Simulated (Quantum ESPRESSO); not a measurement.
# Calculated records

### GaN: optical spectrum from first principles

It takes space group F-43m (No. 216, cubic). Conventional cell: a = 4.507 Å, b = 4.507 Å, c = 4.507 Å, α = 90.00°, β = 90.00°, γ = 90.00°. Ga has 4 N at 1.95 Å nearest. N has 4 Ga at 1.95 Å nearest. Farther neighbours and most contacts between anions are not listed.

```
CELL_PARAMETERS angstrom
0.00000 2.25350 2.25350
2.25350 0.00000 2.25350
2.25350 2.25350 0.00000
ATOMIC_POSITIONS crystal
Ga 0.00000 0.00000 0.00000
N 0.25000 0.25000 0.25000
```

```
method                                                                                                             : DFT, PBE, plane waves with norm-conserving potentials (PseudoDojo), scalar-relativistic, independent-particle optical response without local fields and without the non-local commutator (and 2 further levels or steps)
program                                                                                                            : Quantum ESPRESSO 7.5
settings of one run                                                                                                : response mesh 13×13×13, line width 0.2 eV, cutoff 90 Ry
cost                                                                                                               : 4 runs, 4.3 min in all on 4 MPI ranks of Arm Neoverse V2, shared host (the runs of this entry)
notes                                                                                                              : Excitons and phonon-assisted transitions are missing, and so are local fields; PBE gaps are as a rule too small, which pulls the onset down and ε∞ up. epsilon.x leaves out the commutator of the non-local potential, so its intensities are off, as a rule too high.
electronic dielectric constant ε∞, mean over x, y and z (by symmetry where fewer were run) (independent particles) : 6.87
main peak of Im epsilon, first axis                                                                                : 6.07 eV
```

At this level (PBE, independent particles) GaN has ε∞ = 6.87 and n = 2.66 at 1550 nm, and Im ε peaks at 6.1 eV. Distinct maxima of Im ε, read by a parabola through the highest points, lie at 6.07 eV (10), 6.85 eV (10), 7.20 eV (10) and 7.76 eV (8.6).

[Machine, clock, banner and «Message from routine» lines are left out of the logs.]

[Logs are printed without paths, hosts, clocks, repeated set-up lines and the standing remarks that a program may print on its own settings, such as how far it seeks lower states.]

[Hosts, paths, dates, database ids (printed as entryN), source tags and the programs' standing remarks are cut or masked in the printed files.]
